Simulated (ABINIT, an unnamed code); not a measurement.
## Quasiparticle gap of Cs2GeF6 (Fm-3m) in ABINIT

How does a plane-wave GW calculation on Cs2GeF6 (Fm-3m) run from the first input to the gap?

Calculated with ABINIT 10.8.3; LDA and many-body steps on it, plane waves.

Report form: the programs' logs are mostly left out.

The database entry behind the starting cell is an old determination (1927), so it need not match the best structure at ambient conditions.

### Step 1. Set-up

Symmetry: Fm-3m, No. 225, cubic system. The conventional cell has a = 8.990 Å, b = 8.990 Å, c = 8.990 Å, α = 90.00°, β = 90.00°, γ = 90.00°. Nearest to Cs lie 12 F at 3.21 Å. Nearest to Ge lie 6 F at 1.80 Å. Nearest to F lie 1 Ge at 1.80 Å and 4 Cs at 3.21 Å. Farther neighbours and most contacts between anions are not listed.

The cell and positions come from the Crystallography Open Database and are kept as given unless a step says otherwise. Spin-orbit coupling is left out unless a step names it.

### Step 2. Ground state

This step: ABINIT 10.8.3; DFT, LDA, plane waves, norm-conserving pseudopotentials.

The ground-state density comes first.

run.abi reads:

```
acell 3*1.0 Angstrom
rprim 
  0.000000000000 4.495000000000 4.495000000000
  4.495000000000 0.000000000000 4.495000000000
  4.495000000000 4.495000000000 0.000000000000
ntypat 3
znucl 55 32 9
natom 9
typat 1 1 2 3 3 3 3 3 3
xred 
  0.250000000000 0.250000000000 0.250000000000
  0.750000000000 0.750000000000 0.750000000000
  0.000000000000 0.000000000000 0.000000000000
  0.800000000000 0.200000000000 0.200000000000
  0.200000000000 0.800000000000 0.200000000000
  0.200000000000 0.800000000000 0.800000000000
  0.800000000000 0.200000000000 0.800000000000
  0.200000000000 0.200000000000 0.800000000000
  0.800000000000 0.800000000000 0.200000000000
pp_dirpath "pseudos"
pseudos "Cs.upf, Ge.upf, F.upf"
ecut 56
ngkpt 4 4 4
nshiftk 1
shiftk 0 0 0
kptopt 1
chksymbreak 0
nband 49
occopt 1
tolvrs 1e-08
nstep 60
prtwf 0
indata_prefix "in"
outdata_prefix "out"
tmpdata_prefix "tmp"
```

Launch:

```bash
> OMP_NUM_THREADS=1 mpirun -n 8 abinit run.abi > log
```

It took 2.4 min on 8 MPI ranks of Intel Xeon Platinum 8375C at 2.90GHz (Ice Lake), shared host; peak memory 2.1 GiB; 19 min of CPU time.

Numbers from this step:

| Property | Result |
| --- | --- |
| total energy | -12903.7917 eV |
| gap | 6.312 eV |
| k of the valence top | 0, 0, 0 |
| k of the conduction bottom | 0, 0, 0 |
| least direct gap | 6.312 eV |
| pressure | -1.963 GPa |

The gap is direct, at Γ.

The cutoff was set for levels, not for stress, so the pressure can be off by some GPa.

### Step 3. Bands along the symmetry lines

Levels along a band path, at the cheap level, show where the edges lie and whether the meshes to come will hold them.

Changes to run.abi since step 2:

```diff
@@ -22,12 +22,34 @@
 ecut 56
-ngkpt 4 4 4
-nshiftk 1
-shiftk 0 0 0
-kptopt 1
-chksymbreak 0
-nband 49
-occopt 1
-tolvrs 1e-08
-nstep 60
+iscf -2
+irdden 1
+kptopt 0
+nkpt 20
+kpt 
+  0.00000000 0.00000000 0.00000000
+  0.16666667 0.00000000 0.16666667
+  0.33333333 0.00000000 0.33333333
+  0.50000000 0.00000000 0.50000000
+  0.54166667 0.08333333 0.54166667
+  0.58333333 0.16666667 0.58333333
+  0.62500000 0.25000000 0.62500000
+  0.37500000 0.37500000 0.75000000
+  0.25000000 0.25000000 0.50000000
+  0.12500000 0.12500000 0.25000000
+  0.00000000 0.00000000 0.00000000
+  0.16666667 0.16666667 0.16666667
+  0.33333333 0.33333333 0.33333333
+  0.50000000 0.50000000 0.50000000
+  0.50000000 0.41666667 0.58333333
+  0.50000000 0.33333333 0.66666667
+  0.50000000 0.25000000 0.75000000
+  0.50000000 0.16666667 0.66666667
+  0.50000000 0.08333333 0.58333333
+  0.50000000 0.00000000 0.50000000
+istwfk *1
+nband 48
+nbdbuf 2
+tolwfr 1e-08
+nstep 40
 prtwf 0
+prtvol 0
 indata_prefix "in"
```

The job ended after 3 min (8 MPI ranks; peak memory 1.6 GiB; 24 min of CPU time).

Numbers from this step:

- gap: 6.312 eV
- k of the valence top: 0, 0, 0
- k of the conduction bottom: 0, 0, 0
- least direct gap: 6.312 eV

The gap is 6.312 eV, as in the run before at this level.

Electronic bands along the path, in eV, zero at the top of the highest filled band:

```csv
point,band 38,band 39,band 40,band 41,band 42,band 43,band 44,band 45
Γ,-0.48,0.00,0.00,0.00,6.31,8.69,8.69,9.29
X,-0.43,-0.06,-0.06,-0.01,7.90,8.90,8.97,9.31
U,-0.45,-0.06,-0.06,-0.02,7.89,9.04,9.27,9.50
jump to K,-0.45,-0.06,-0.06,-0.02,7.89,9.04,9.27,9.50
Γ,-0.48,0.00,0.00,0.00,6.31,8.69,8.69,9.29
L,-0.44,-0.04,-0.03,-0.03,7.61,8.62,9.94,9.94
W,-0.52,-0.07,-0.03,-0.03,7.92,9.13,9.34,9.34
X,-0.43,-0.06,-0.06,-0.01,7.90,8.90,8.97,9.31
```

### Step 4. Empty states on the mesh, 2×2×2 mesh, 325 bands

The sums over transitions need many empty states on a uniform mesh; this step solves for them.

run.abi reads:

```
acell 3*1.0 Angstrom
rprim 
  0.000000000000 4.495000000000 4.495000000000
  4.495000000000 0.000000000000 4.495000000000
  4.495000000000 4.495000000000 0.000000000000
ntypat 3
znucl 55 32 9
natom 9
typat 1 1 2 3 3 3 3 3 3
xred 
  0.250000000000 0.250000000000 0.250000000000
  0.750000000000 0.750000000000 0.750000000000
  0.000000000000 0.000000000000 0.000000000000
  0.800000000000 0.200000000000 0.200000000000
  0.200000000000 0.800000000000 0.200000000000
  0.200000000000 0.800000000000 0.800000000000
  0.800000000000 0.200000000000 0.800000000000
  0.200000000000 0.200000000000 0.800000000000
  0.800000000000 0.800000000000 0.200000000000
pp_dirpath "pseudos"
pseudos "Cs.upf, Ge.upf, F.upf"
ecut 56
ngkpt 2 2 2
nshiftk 1
shiftk 0 0 0
kptopt 1
chksymbreak 0
iscf -2
irdden 1
istwfk *1
nband 325
nbdbuf 28
tolwfr 1e-09
nstep 60
prtvol 0
indata_prefix "in"
outdata_prefix "out"
tmpdata_prefix "tmp"
```

Launch:

```bash
> OMP_NUM_THREADS=2 mpirun -n 3 abinit run.abi > log
```

Elapsed: 8.5 min, on 3 MPI ranks; peak memory 0.94 GiB; 41 min of CPU time.

This step gave:

```
gap                                                           : 6.312 eV
k of the valence top                                          : 0, 0, 0
k of the conduction bottom                                    : 0, 0, 0
least direct gap                                              : 6.312 eV
k points computed                                             : 3
lowest point of the top converged band, above the valence top : 69.5931 eV
```

On this mesh the gap is 6.312 eV.

### Step 5. Screening, 2×2×2 mesh, 297 bands, screening to 217.7 eV

The RPA dielectric matrix is built and inverted for each q.

This step: RPA screening on LDA, plane waves, norm-conserving pseudopotentials.

Changes to run.abi since step 4:

```diff
@@ -27,10 +27,11 @@
 chksymbreak 0
-iscf -2
-irdden 1
 istwfk *1
-nband 325
-nbdbuf 28
-tolwfr 1e-09
-nstep 60
-prtvol 0
+occopt 1
+irdwfk 1
+optdriver 3
+nband 297
+ecuteps 8
+inclvkb 2
+awtr 1
+symchi 1
 indata_prefix "in"
```

Launch:

```bash
> OMP_NUM_THREADS=1 mpirun -n 8 abinit run.abi > log
```

Elapsed: 5.9 min, on 8 MPI ranks; peak memory 12 GiB; 47 min of CPU time.

Numbers from this step:

* ε∞ with local fields, on this mesh, along the program's q direction: 2.027
* the same without local fields: 2.332
* plasma frequency: 24.95 eV
* plane waves in the screening matrix: 1363

Local fields lower ε∞ by 13 %. On a Γ-centred mesh this coarse the value itself is usually too large, while a short band sum pulls it down.

### Step 6. Self-energy, 2×2×2 mesh, 297 bands, screening to 217.7 eV

The self-energy is evaluated for the states that the input lists, and the levels follow from it, in one-shot runs by the linearised quasiparticle equation.

This step: G0W0 on LDA, plane waves, norm-conserving pseudopotentials.

Changes to run.abi since step 5:

```diff
@@ -30,8 +30,15 @@
 irdwfk 1
-optdriver 3
+optdriver 4
 nband 297
+gwcalctyp 0
+ecutsigx 56
+symsigma 1
+nkptgw 1
+kptgw 
+  0.0000000000 0.0000000000 0.0000000000
+bdgw 
+  39 44
 ecuteps 8
-inclvkb 2
-awtr 1
-symchi 1
+irdscr 1
+ppmodel 1
 indata_prefix "in"
```

Wall time 76 s (8 MPI ranks); peak memory 9 GiB; 10 min of CPU time.

This step gave:

| Quantity | Value |
| --- | --- |
| G0W0 gap on the points computed | 10.35 eV |
| starting gap on the mesh | 6.312 eV |
| k of the valence top | 0, 0, 0 |
| k of the conduction bottom | 0, 0, 0 |
| Z at the valence top | 0.807 |
| Z at the conduction bottom | 0.884 |
| least direct G0W0 gap on the computed points | 10.35 eV |

The gap on the mesh goes from 6.31 eV to 10.35 eV, a correction of +4.04 eV.

Limits: finite bands, cutoff and mesh; no spin-orbit coupling; coarse k mesh. v1 is the top filled band, c1 the lowest empty one. The levels before and after the correction (eV, zero at the valence-band top of each column):

```
           conduction bottom  valence top
Kohn-Sham               6.31         0.00
     G0W0              10.35         0.00
```

```csv
,level,energy (eV)
Kohn-Sham,Γ v3-v1,0.000
Kohn-Sham,Γ c1,6.312
Kohn-Sham,Γ c2-c3,8.689
G0W0,Γ v3-v1,0.000
G0W0,Γ c1,10.348
G0W0,Γ c2-c3,12.381
```

### Step 7. Where the time went

Times are wall times on the hardware named with each run, good to a factor of about two.

| step | time | share | memory (GiB) |
| --- | --- | --- | --- |
| ground state | 2.4 min | 12 % | 2.1 |
| bands along the symmetry lines | 3 min | 14 % | 1.6 |
| empty states on the mesh | 8.5 min | 40 % | 0.94 |
| screening | 5.9 min | 28 % | 12 |
| self-energy | 76 s | 6 % | 9.0 |

### Step 8. Summary of results

```json
{
  "LDA gap": "6.31 eV, direct",
  "G0W0 gap on the mesh": "10.35 eV",
  "GW settings": "2×2×2 mesh, 297 bands, screening to 217.7 eV, Godby-Needs plasmon pole",
  "known limits": "not at the basis limit; no spin-orbit coupling; coarse k mesh"
}
```

What this shows: G0W0 moves the gap on the mesh from 6.31 eV to 10.35 eV (+4.04 eV), with Z of 0.81 and 0.88 at the edges. Local fields lower the RPA ε∞ on this mesh from 2.33 to 2.03; a Γ-centred mesh this coarse tends to raise both, most where the direct gap is narrow, while a short band sum lowers them. Only 1 of the mesh's irreducible points was corrected, so a valley elsewhere could overtake. Bands and cutoff are finite, so the gap is not at the basis limit. The miss can reach some tenths of an eV and take either sign; the mesh is an error of its own. In the G0W0 run levels were corrected at 1 k point alone, so a gap called «on the mesh» is the least over those, and an edge elsewhere would be missed. The 2×2×2 mesh is coarse for this cell, which bears on the long-range parts of exchange and screening. The many-body steps are scalar-relativistic: spin-orbit coupling is not in them.

[Paths, hosts, dates, memory and timing lines, banners, echoed tables and standing remarks are left out of the program output.]

[Logs are printed without paths, hosts, clocks, repeated set-up lines and the standing remarks that a program may print on its own settings, such as how far it seeks lower states.]

[Runs of the session that timed out or met a known fault of the program may be left out.]

[Hosts, paths, dates, database ids (printed as entryN), source tags and the programs' standing remarks are cut or masked in the printed files.]

[G0W0 gaps are taken among the corrected bands and points alone; a level outside them can change the order at an edge.]

[Where the unnamed code stands beside ABINIT at settings called matched, ABINIT's density can come from a denser mesh and the files from another edition; pairs whose starting gaps differed by over 0.03 eV were left out, so agreement reads better than it is.]
